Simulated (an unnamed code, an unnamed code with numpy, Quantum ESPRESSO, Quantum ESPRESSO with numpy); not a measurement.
# Quantum ESPRESSO and the unnamed code on the carriers of BAs

Wanted: the same band-edge quantities of BAs from two programs at one cell.

Method: DFT LDA, scalar-relativistic, plane waves, GBRV ultrasoft pseudopotentials, in the first sound run; inputs show where later runs differ, in Quantum ESPRESSO 7.5 and the unnamed code.

Report form: the programs' logs are mostly left out.

## 1. Starting point

It takes space group P6_3mc (No. 186, hexagonal). The conventional cell has a = 3.341 Å, b = 3.341 Å, c = 5.531 Å, α = 90.00°, β = 90.00°, γ = 120.00°. Nearest to B lie 4 As at 2.05 to 2.07 Å. Nearest to As lie 4 B at 2.05 to 2.07 Å. Farther neighbours are not listed.

Structure file:

```cif
data_structure
_symmetry_space_group_name_H-M 'P 1'
_symmetry_Int_Tables_number 1
_cell_length_a 3.3406
_cell_length_b 3.3406
_cell_length_c 5.5315
_cell_angle_alpha 90.000
_cell_angle_beta 90.000
_cell_angle_gamma 120.000
_cell_volume 53.46
loop_
_atom_site_label
_atom_site_type_symbol
_atom_site_fract_x
_atom_site_fract_y
_atom_site_fract_z
_atom_site_occupancy
B1 B 0.33333 0.66667 0.37455 1
B2 B 0.66667 0.33333 0.87455 1
As3 As 0.33333 0.66667 0.00045 1
As4 As 0.66667 0.33333 0.50045 1
```

## 2. Ground state, Quantum ESPRESSO

The self-consistent density of the unstrained cell, on which its band runs build.

Input file scf.in:

```
&CONTROL
  calculation = 'scf'
  prefix      = 'x'
  outdir      = './tmp'
  pseudo_dir  = './pseudo'
  tprnfor     = .true.
  tstress     = .true.
/
&SYSTEM
  ibrav       = 0
  nat         = 4
  ntyp        = 2
  ecutwfc     = 40.0
  ecutrho     = 240.0
  occupations = 'fixed'
  nbnd        = 10
/
&ELECTRONS
  conv_thr         = 1.0d-12
  mixing_beta      = 0.7
  electron_maxstep = 100
/
ATOMIC_SPECIES
 B      10.8100  B.upf
 As     74.9216  As.upf
CELL_PARAMETERS angstrom
     3.340624229    0.000000000    0.000000000
    -1.670312115    2.893065447    0.000000000
     0.000000000    0.000000000    5.531452361
ATOMIC_POSITIONS crystal
 B      0.333333333   0.666666667   0.374548370
 B      0.666666667   0.333333333   0.874548370
 As     0.333333333   0.666666667   0.000450630
 As     0.666666667   0.333333333   0.500450630
K_POINTS automatic
 9 9 4 0 0 0
```

Command:

```bash
> OMP_NUM_THREADS=1 mpirun -n 4 pw.x -nk 4 -in scf.in > scf.out
```

4 MPI ranks of Intel Xeon Platinum 8488C (Sapphire Rapids), shared host.

Numbers from this step:

| Item | Value |
| --- | --- |
| free energy | -1256.9244 eV |
| energy per atom | -314.2311 eV |
| volume per atom | 13.36 Å³ |
| pressure | -0.01400 GPa |
| gap on the ground-state mesh | 1.083 eV |

At this level the gap is 1.08 eV on the k-mesh of the self-consistent run, which can miss the band edges.

## 3. Bands over the whole zone, Quantum ESPRESSO

Transport needs the bands over the whole zone. They are solved at fixed density on 24×24×10 points, with empty bands.

nscf.in, as its differences from scf.in of step 2:

```diff
@@ -1,3 +1,4 @@
 &CONTROL
-  calculation = 'scf'
+  verbosity = 'high'
+  calculation = 'nscf'
   prefix      = 'x'
@@ -5,6 +6,5 @@
   pseudo_dir  = './pseudo'
-  tprnfor     = .true.
-  tstress     = .true.
 /
 &SYSTEM
+  nbnd = 18
   ibrav       = 0
@@ -15,5 +15,6 @@
   occupations = 'fixed'
-  nbnd        = 10
 /
 &ELECTRONS
+  diago_full_acc = .true.
+  diago_thr_init = 1.0d-9
   conv_thr         = 1.0d-12
@@ -35,2 +36,2 @@
 K_POINTS automatic
- 9 9 4 0 0 0
+ 24 24 10 0 0 0
```

Command:

```bash
> OMP_NUM_THREADS=1 mpirun -n 4 pw.x -nk 4 -in nscf.in > nscf.out
```

Hardware: 4 MPI ranks.

This step gave:

```
gap on the band mesh : 1.043 eV
```

## 4. Effective masses, Quantum ESPRESSO

The curvature is taken from levels at small steps around each extremum, in 13 directions and at two step lengths.

bands.in, as its differences from nscf.in of step 3:

```diff
@@ -2,3 +2,3 @@
   verbosity = 'high'
-  calculation = 'nscf'
+  calculation = 'bands'
   prefix      = 'x'
@@ -35,3 +35,12 @@
  As     0.666666667   0.333333333   0.500450630
-K_POINTS automatic
- 24 24 10 0 0 0
+K_POINTS crystal
+ 159
+   0.000000000 -0.500000000  0.000000000 1
+   0.021267074 -0.510633537  0.000000000 1
+   0.000000000 -0.481582173  0.000000000 1
+   0.000000000 -0.500000000  0.035214319 1
+   0.015038092 -0.494495676  0.000000000 1
+   0.015038092 -0.520542416  0.000000000 1
+   0.015038092 -0.507519046  0.024900284 1
+   0.015038092 -0.507519046 -0.024900284 1
+      [... 151 more points cut here ...]
```

Command:

```bash
> OMP_NUM_THREADS=1 mpirun -n 4 pw.x -nk 4 -in bands.in > bands.out
```

This step gave:

* gap: 1.043 eV
* least direct gap at the extrema: 2.275 eV

Principal masses from central differences at 0.008 and 0.03 1/Å; none where several bands meet, where no mass tensor could be fitted or where the gap at the point is too small for a parabola; 0.04 and 0.08 1/Å away from Γ, extrapolated to zero step, since the plane-wave count jumps with k. Band extrema:

```tsv
band	point	k1	k2	k3	valleys in the zone	degeneracy	E - E_VBM (eV)	direct gap there (eV)	m1 (m_e)	m2 (m_e)	m3 (m_e)	DOS mass of one valley (m_e)	conductivity mass (m_e)	non-parabolicity (1/eV)
conduction	M	0	-0.5	0	3	1	1.043	3.137	0.122	1.21	1.38	0.589	0.309	-
conduction	K	0.3333	0.3333	0	2	1	1.173	5.855	0.243	0.419	0.419	0.35	0.338	-
valence	Γ	0	0	0	1	2	0	2.275	-	-	-	-	-	-
```

Cartesian directions of the cell. Directional masses, by row:

```tsv
band	point	branch from the edge	offset from the edge (eV)	m along 100 (m_e)	m along 010 (m_e)	m along 001 (m_e)	m along 110 (m_e)	m along 101 (m_e)	m along 011 (m_e)	m along 111 (m_e)
conduction	M	1	0	0.122	1.38	1.21	0.225	0.222	1.29	0.309
conduction	K	1	0	0.419	0.419	0.243	0.419	0.308	0.308	0.338
valence	Γ	1	0	0.53	0.53	0.524	0.53	0.527	0.527	0.528
valence	Γ	2	0	0.162	0.162	0.524	0.162	0.248	0.248	0.211
```

The refined gap is 1.043 eV, 39 meV under the value on the ground-state mesh, which misses an extremum.

## 5. Transport from the interpolated bands, Quantum ESPRESSO

The bands are interpolated by star functions and summed on a fine mesh. With rigid bands and one relaxation time τ, the Seebeck coefficient is free of τ and the conductivities scale with it.

This step: DFT LDA, scalar-relativistic, plane waves, GBRV ultrasoft pseudopotentials (Quantum ESPRESSO with numpy post-processing).

Numbers from this step:

| Property | Result |
| --- | --- |
| hole density-of-states mass at 300 K | 0.661 m_e, all valleys |
| electron density-of-states mass at 300 K | 1.13 m_e, all valleys; rough where light |
| gap used | 1.043 eV |

Mean of the diagonal. Seebeck coefficient against n-type doping:

```tsv
n-type doping (cm^-3)	300 K (μV/K)	600 K (μV/K)	900 K (μV/K)
1.0e17	-716	-830	-284
1.0e18	-518	-633	-670
3.0e18	-424	-539	-610
1.0e19	-322	-436	-512
3.0e19	-234	-344	-418
1.0e20	-149	-249	-319
3.0e20	-92.9	-174	-236
1.0e21	-60.5	-116	-158
```

Mean of the diagonal. Seebeck coefficient against p-type doping:

```tsv
p-type doping (cm^-3)	300 K (μV/K)	600 K (μV/K)	900 K (μV/K)
1.0e17	633	721	149
1.0e18	435	524	542
3.0e18	341	430	481
1.0e19	241	328	383
3.0e19	156	238	291
1.0e20	84.2	148	196
3.0e20	43.6	85.2	124
1.0e21	26.5	50.5	73.8
```

The hot, lightly doped rows show conduction by both carriers. Its onset is set by the gap, which a semilocal level does not get right.

Settings: bands on 24×24×10 points, 2291 star functions (5 a point), sums on 132×132×70; no shift of the gap.

## 6. Deformation potentials, Quantum ESPRESSO

Levels of different cells share no zero. Differences between bands need none; single edges are taken against the potential at the nuclei.

Numbers from this step:

* modulus for uniform scaling (Voigt): 148.3 GPa
* conduction volume potential: 2.081 eV, from the electrostatic potential at the nuclei
* valence volume potential: 0.977 eV, from the electrostatic potential at the nuclei
* longitudinal constants: 345.4, 345.4, 391.2 GPa, along x, y and z of the run's Cartesian frame, ions relaxed
* effective acoustic potentials: 9.12, 3.85 eV, electrons and holes, as the scattering model takes them: the volume part, with a shear part where a uniaxial potential or b and d were obtained; below cubic symmetry the r.m.s. over the strain directions that were run, each counted once
* bulk modulus: 148.2 GPa
* volume deformation potential of the gap: 1.104 eV, dE_gap/dlnV
* pressure coefficient of the gap: -7.1 meV/GPa

Central differences at +-0.01; hydro per unit volume strain; mean over a degenerate set; potential at the nuclei: smooth potential under a Gaussian of 0.2 Å, mean over atoms; neither reference gives absolute potentials. Deformation, by row:

```tsv
strain	band	point	kx (Å⁻¹)	ky (Å⁻¹)	kz (Å⁻¹)	dE/d(strain), from the electrostatic potential at the nuclei (eV)	the same from the deepest semicore band (eV)	lowest branch less the mean (eV)	highest branch less the mean (eV)
hydro	conduction	M	-0.94	0.543	0	2.081	-	-	-
hydro	conduction	K	-1.254	0	0	5.052	-	-	-
hydro	valence	Γ	0	0	0	0.977	-	0	0
xx	conduction	M	-0.94	0.543	0	4.092	-	-	-
xx	conduction	M	0	-1.086	0	-13.45	-	-	-
xx	conduction	K	-1.254	0	0	6.693	-	-	-
xx	valence	Γ	0	0	0	0.011	-	-4.631	4.631
zz	conduction	M	-0.94	0.543	0	9.737	-	-	-
zz	conduction	K	-1.254	0	0	1.809	-	-	-
zz	valence	Γ	0	0	0	2.857	-	0	0
```

One per cent more volume, by uniform scaling, moves the gap of 1.04 eV by +11 meV.

## 7. Zone-centre phonons and dielectric response, Quantum ESPRESSO

Polar scattering is set by the two dielectric constants and the longitudinal optical modes, which linear response at the zone centre gives.

This step: DFT LDA, scalar-relativistic, plane waves, GBRV ultrasoft pseudopotentials (Quantum ESPRESSO 7.5).

Input file ph.in:

```
phonons
&INPUTPH
  prefix = 'x'
  outdir = './tmp'
  fildyn = 'g.dyn'
  tr2_ph = 1.0d-16
  epsil  = .true.
/
0.000000000 0.000000000 0.000000000
```

scf.in is that of step 2.

Command:

```bash
> OMP_NUM_THREADS=1 mpirun -n 4 ph.x -nk 4 -in ph.in > ph.out
```

ε∞:

```
9.53 0.00 0.00
0.00 9.53 0.00
0.00 0.00 9.83
```

Born charge (rows field, columns displacement), before the sum rule (e), principal values of the symmetric part by kind of site:

```tsv
atom	atoms with these values	low	middle	high	mean
B1	2	-0.5688	-0.5688	-0.5497	-0.5624
As3	2	0.5310	0.5310	0.5733	0.5451
```

In full for B1:

```
-0.5688  0.0000  0.0000
 0.0000 -0.5688  0.0000
 0.0000  0.0000 -0.5497
```

Normalised displacements of the dynamical-matrix file; no sum rule. The modes at Γ (shares of kinetic energy by element, %) (negative means imaginary):

```tsv
mode	frequency (cm⁻¹)	symmetry	B %	As %
1	-8.1	A_1 I+R	13	87
2	-5.8	E_1 I+R	13	87
3	-5.8	E_1 I+R	13	87
4	132.3	E_2 R	11	89
5	132.3	E_2 R	11	89
6	314.4	B_1	0	100
7	674.1	E_2 R	89	11
8	674.1	E_2 R	89	11
9	694.6	A_1 I+R	87	13
10	700.6	E_1 I+R	87	13
11	700.6	E_1 I+R	87	13
12	713.1	B_1	100	0
```

Displacements in mode 4 (132.3 cm⁻¹), the largest set to 1:
```
B1   0.63 -0.91  0.00
B2  -0.63  0.91  0.00
As3 -0.69  1.00  0.00
As4  0.69 -1.00  0.00
```

Displacements in mode 6 (314.4 cm⁻¹), the largest set to 1:
```
B1   0.00  0.00 -0.01
B2   0.00  0.00  0.01
As3  0.00  0.00  1.00
As4  0.00  0.00 -1.00
```

The three lowest modes stand at up to 8 cm⁻¹ in size, where pure translations would give zero. The sum of the Born charges reaches 0.08 e in its largest component instead of zero, a small numerical miss.

## 8. Modes, infrared intensities and the static constant, Quantum ESPRESSO

The dynamical matrix is diagonalised with the sum rule, and the modes' dipoles give the ionic part of the static constant.

Input file dynmat.in:

```
&INPUT
  fildyn = 'g.dyn'
  asr    = 'simple'
  fileig = 'dynmat.eig'
  lperm  = .true.
/
```

Command:

```bash
> dynmat.x -in dynmat.in > dynmat.out
```

Hardware: 1 thread.

Unit eigenvectors of the mass-weighted matrix after the sum rule; no LO-TO term. The modes at Γ (shares of kinetic energy by element, %):

```tsv
mode	frequency (cm⁻¹)	symmetry	B %	As %
1	0.0	A_1 I+R	13	87
2	0.0	E_1 I+R	13	87
3	0.0	E_1 I+R	13	87
4	132.4	E_2 R	11	89
5	132.4	E_2 R	11	89
6	314.5	B_1	0	100
7	674.1	E_2 R	89	11
8	674.1	E_2 R	89	11
9	694.7	A_1 I+R	87	13
10	700.7	E_1 I+R	87	13
11	700.7	E_1 I+R	87	13
12	713.2	B_1	100	0
```

Each mode apart, no LO-TO term. Infrared lines, with heights relative to the strongest:

```tsv
position (cm⁻¹)	lines merged	label	IR intensity, relative
132	2	E_2 R	0.0
314	1	B_1	0.0
674	2	E_2 R	0.0
695	1	A_1 I+R	52
701	2	E_1 I+R	100
713	1	B_1	0.0
```

ε₀ (ions relaxed, fixed cell):

```
9.65 0.00 0.00
0.00 9.65 0.00
0.00 0.00 9.95
```

The highest mode in this list at Γ, 713.2 cm⁻¹, is mostly motion of B (100 % of the kinetic energy). The strongest infrared line lies at 701 cm⁻¹ (E_1 I+R), followed by 695 (A_1 I+R).

## 9. Bands over the whole zone, the unnamed code

This step: DFT LDA, scalar-relativistic, plane waves, PAW; PAW set soft_1 (unnamed code).

Input file input.yaml:

```yaml
crystal:
  lattice:
    - [3.3406242291, 3.0e-10, 0.0]
    - [-1.6703121148, 2.8930654468, 0.0]
    - [0.0, 0.0, 5.531452361]
  atoms:
    - { symbol: B, position: [0.3333333333, 0.6666666667, 0.3745839329] }
    - { symbol: B, position: [0.6666666667, 0.3333333333, 0.8745839329] }
    - { symbol: As, position: [0.3333333333, 0.6666666667, 0.0004150671] }
    - { symbol: As, position: [0.6666666667, 0.3333333333, 0.5004150671] }
kpoints:
  mp_grid: { grid: [9, 9, 4] }
  band_path:
    path:
      - [[0.0, 0.0, 0.0], [0.5, 0.0, 0.0], [0.33333333, 0.33333333, 0.0], [0.0, 0.0, 0.0], [0.0, 0.0, 0.5], [0.5, 0.0, 0.5], [0.33333333, 0.33333333, 0.5], [0.0, 0.0, 0.5]]
      - [[0.5, 0.0, 0.5], [0.5, 0.0, 0.0]]
      - [[0.33333333, 0.33333333, 0.5], [0.33333333, 0.33333333, 0.0]]
    npoints: 8
hamiltonian:
  xc: lda
  pseudopotentials: { kind: paw, paw: { folder: soft_1 }, xc_functional: pbe }
scf:
  occupations: { method: gaussian, width: 0.01 }
  n_extra_bands: 10
output:
  eigenvalues: true
  boltztrap: { nscf_kmesh: [24, 24, 10] }
checkpoint:
  read: start.run
  write: ck
  compress: false
  write_wavefunctions: false
  write_every: 100000
```

Command:

```bash
> dft run input.yaml --threads 4 --pin off --max-ram 9216MiB --backend cpu --events-out ev --progress --plain --runs-dir out
```

The job ended after 6.4 s (4 threads; peak memory 0.63 GiB; 24 s of CPU time).

This step gave:

| Quantity | Value |
| --- | --- |
| free energy | -9847.0372 eV |
| energy per atom | -2461.7593 eV |
| volume per atom | 13.36 Å³/atom |
| gap on the ground-state mesh | 1.100 eV |
| direct gap on the ground-state mesh | 2.256 eV |

The electronic bands at the labelled points (eV, zero at the Fermi level of the run; v1 is the highest filled band, c1 the lowest empty one):

```tsv
point	v4	v3	v2	v1	c1	c2	c3	c4
Γ	-2.67	-0.94	-0.55	-0.55	1.71	2.18	2.18	2.54
halfway	-4.33	-4.01	-2.41	-1.81	1.14	3.37	3.77	3.86
M	-6.83	-4.87	-4.64	-2.64	0.51	3.16	3.60	4.05
halfway	-6.87	-5.99	-4.76	-4.04	1.56	2.78	4.90	5.52
K	-7.79	-5.45	-5.45	-5.21	0.65	5.61	5.61	7.02
halfway	-5.33	-4.61	-2.78	-2.64	2.47	2.93	3.75	4.16
Γ	-2.67	-0.94	-0.55	-0.55	1.71	2.18	2.18	2.54
halfway	-2.45	-2.45	-1.02	-1.02	1.88	2.65	2.65	2.89
A	-1.84	-1.84	-1.84	-1.84	2.37	2.37	3.63	3.63
halfway	-4.51	-4.51	-3.13	-3.13	1.80	1.80	4.44	4.44
L	-3.98	-3.98	-3.92	-3.92	1.18	1.18	2.19	2.19
halfway	-5.62	-5.62	-3.59	-3.59	1.96	1.96	3.69	3.69
H	-6.80	-6.80	-3.42	-3.42	2.21	2.21	4.27	4.27
halfway	-4.43	-4.43	-4.12	-4.12	2.92	2.92	4.25	4.25
A	-1.84	-1.84	-1.84	-1.84	2.37	2.37	3.63	3.63
jump to L	-3.98	-3.98	-3.92	-3.92	1.18	1.18	2.19	2.19
halfway	-5.69	-4.64	-3.85	-3.11	0.76	1.61	3.08	4.35
M	-6.83	-4.87	-4.64	-2.64	0.51	3.16	3.60	4.05
jump to H	-6.80	-6.80	-3.42	-3.42	2.21	2.21	4.27	4.27
halfway	-7.53	-5.80	-4.43	-4.43	1.77	3.72	3.72	6.69
K	-7.79	-5.45	-5.45	-5.21	0.65	5.61	5.61	7.02
```

The path shows an indirect gap of 1.06 eV (valence top at Γ, conduction bottom at M). The least direct gap is 2.26 eV.

## 10. Effective masses, the unnamed code

input.yaml, the sections that differ from step 9:

```yaml
kpoints:
  mp_grid: { grid: [9, 9, 4] }
output:
  eigenvalues: true
  eigenstates:
    kpoints:
      - [0.0, -0.5, 0.0]
      - [0.004253415, -0.502126707, 0.0]
      - [0.0, -0.496316435, 0.0]
      - [0.0, -0.5, 0.007042864]
      - [0.003007618, -0.498899135, 0.0]
      - [0.003007618, -0.504108483, 0.0]
      - [0.003007618, -0.501503809, 0.004980057]
      - [0.003007618, -0.501503809, -0.004980057]
      [... 151 more points cut here ...]
# crystal, hamiltonian, scf, checkpoint: as in step 9
```

Run time: 3.1 s. Hardware: 4 threads; peak memory 0.52 GiB.

Numbers from this step:

```
gap                             : 1.061 eV
least direct gap at the extrema : 2.256 eV
```

Principal masses from central differences at 0.008 and 0.03 1/Å; none where several bands meet, where no mass tensor could be fitted or where the gap at the point is too small for a parabola. Band extrema:

```tsv
band	point	k1	k2	k3	valleys in the zone	degeneracy	E - E_VBM (eV)	direct gap there (eV)	m1 (m_e)	m2 (m_e)	m3 (m_e)	DOS mass of one valley (m_e)	conductivity mass (m_e)	non-parabolicity (1/eV)
conduction	M	0	-0.5	0	3	1	1.061	3.154	0.124	1.23	1.42	0.599	0.312	-
conduction	K	0.3333	0.3333	0	2	1	1.202	5.867	0.246	0.423	0.423	0.353	0.341	-
valence	Γ	0	0	0	1	2	0	2.256	-	-	-	-	-	-
```

Cartesian directions of the cell. Directional masses, by row:

```tsv
band	point	branch from the edge	offset from the edge (eV)	m along 100 (m_e)	m along 010 (m_e)	m along 001 (m_e)	m along 110 (m_e)	m along 101 (m_e)	m along 011 (m_e)	m along 111 (m_e)
conduction	M	1	0	0.124	1.42	1.23	0.228	0.225	1.32	0.312
conduction	K	1	0	0.423	0.423	0.246	0.423	0.311	0.311	0.341
valence	Γ	1	0	0.515	0.52	0.51	0.519	0.518	0.512	0.516
valence	Γ	2	0	0.161	0.162	0.51	0.161	0.246	0.245	0.209
```

The refined gap is 1.061 eV, 39 meV under the value on the ground-state mesh, which misses an extremum.

## 11. Transport from the interpolated bands, the unnamed code

This step: DFT LDA, scalar-relativistic, plane waves, PAW; PAW set soft_1 (unnamed code with numpy post-processing).

Numbers from this step:

| Item | Value |
| --- | --- |
| hole density-of-states mass at 300 K | 0.662 m_e, all valleys |
| electron density-of-states mass at 300 K | 1.15 m_e, all valleys; rough where light |
| gap used | 1.061 eV |

(Part 1 of 2 ends here.)

[Launcher and loader lines and one remark on files are left out of these logs.]

[Logs are printed without paths, hosts, clocks, repeated set-up lines and the standing remarks that a program may print on its own settings, such as how far it seeks lower states.]

[Hosts, paths, dates, database ids (printed as entryN), source tags and the programs' standing remarks are cut or masked in the printed files.]
